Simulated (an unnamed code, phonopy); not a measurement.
Records of electronic-structure calculations.

### Hf (Hafnium, P6_3/mmc): a volume series of phonon spectra

It takes space group P6_3/mmc (No. 194, hexagonal). The conventional cell has a = 3.160 Å, b = 3.160 Å, c = 4.995 Å, α = 90.00°, β = 90.00°, γ = 120.00°. Hf has 12 Hf at 3.09 to 3.16 Å nearest.

| Property | Result |
| --- | --- |
| method | DFT PBEsol, scalar-relativistic, plane waves, PAW; PAW set soft_1 |
| program | unnamed code and phonopy 4.10.0 |
| settings of one run | cutoff 420 eV, 15×15×8 k-mesh, Methfessel-Paxton occupations, smearing width 0.2 eV, search for lower states off, 3×3×2 q-mesh, PAW set soft 1 |
| cost | 14 runs, 68 s in all on 1 × NVIDIA GB200 with 18 threads of Arm Neoverse V2, shared host (the runs of this entry) |
| notes | The fit leaves out the electrons’ free energy, which adds to C_P and to the expansion of a metal at high temperature. |
| volume expansion coefficient at 300 K | 19.89 1e-6/K |
| isothermal bulk modulus at 300 K | 110.3 GPa |
| C_P at 300 K | 24.59 J/mol-atom/K |
| Grüneisen parameter at 300 K | 1.177 |
| mean mode Grüneisen parameter at 300 K | 1.15 |

Near room temperature Hf (Hafnium) expands by 19.9 × 10⁻⁶/K in volume by PBEsol, with C_P = 24.6 J/(mol K) per mole of atoms and B_T = 110 GPa. The q-mesh is coarse, and the expansion can converge slowly with it.

### Grüneisen parameters and expansion of Hf (Hafnium, P6_3/mmc)

Symmetry: P6_3/mmc, No. 194, hexagonal system. The conventional cell has a = 3.121 Å, b = 3.121 Å, c = 4.939 Å, α = 90.00°, β = 90.00°, γ = 120.00°. Hf has 12 Hf at 3.06 to 3.12 Å nearest.

```xyz
2
Lattice="3.1206 0.0000 0.0000 -1.5603 2.7025 0.0000 0.0000 0.0000 4.9394" Properties=species:S:1:pos:R:3 pbc="T T T"
Hf    0.0000    1.8017    1.2349
Hf    1.5603    0.9008    3.7046
```

- method: DFT LDA, scalar-relativistic, plane waves, PAW; PAW set soft_1
- program: the unnamed code and phonopy 4.10.0
- settings of one run: cutoff 420 eV, 15×15×8 k-mesh, Methfessel-Paxton occupations, smearing width 0.2 eV, search for lower states off, 3×3×2 q-mesh, PAW set soft 1
- cost: 14 runs, 59 s in all on 1 × NVIDIA GB200 with 18 threads of Arm Neoverse V2, shared host (the runs of this entry)
- notes: The fit leaves out the electrons’ free energy, which adds to C_P and to the expansion of a metal at high temperature.
- volume expansion coefficient at 300 K: 17.75 1e-6/K
- isothermal bulk modulus at 300 K: 116.5 GPa
- C_P at 300 K: 24.56 J/mol-atom/K
- Grüneisen parameter at 300 K: 1.07
- mean mode Grüneisen parameter at 300 K: 1.04

Near room temperature Hf (Hafnium) expands by 17.8 × 10⁻⁶/K in volume by LDA, with C_P = 24.6 J/(mol K) per mole of atoms and B_T = 117 GPa. The q-mesh is coarse, and the expansion can converge slowly with it.

[Logs are printed without paths, hosts, clocks, repeated set-up lines and the standing remarks that a program may print on its own settings, such as how far it seeks lower states.]

[Hosts, paths, dates, database ids (printed as entryN), source tags and the programs' standing remarks are cut or masked in the printed files.]

[A step with changed settings may run another functional than the one named; its input shows which.]
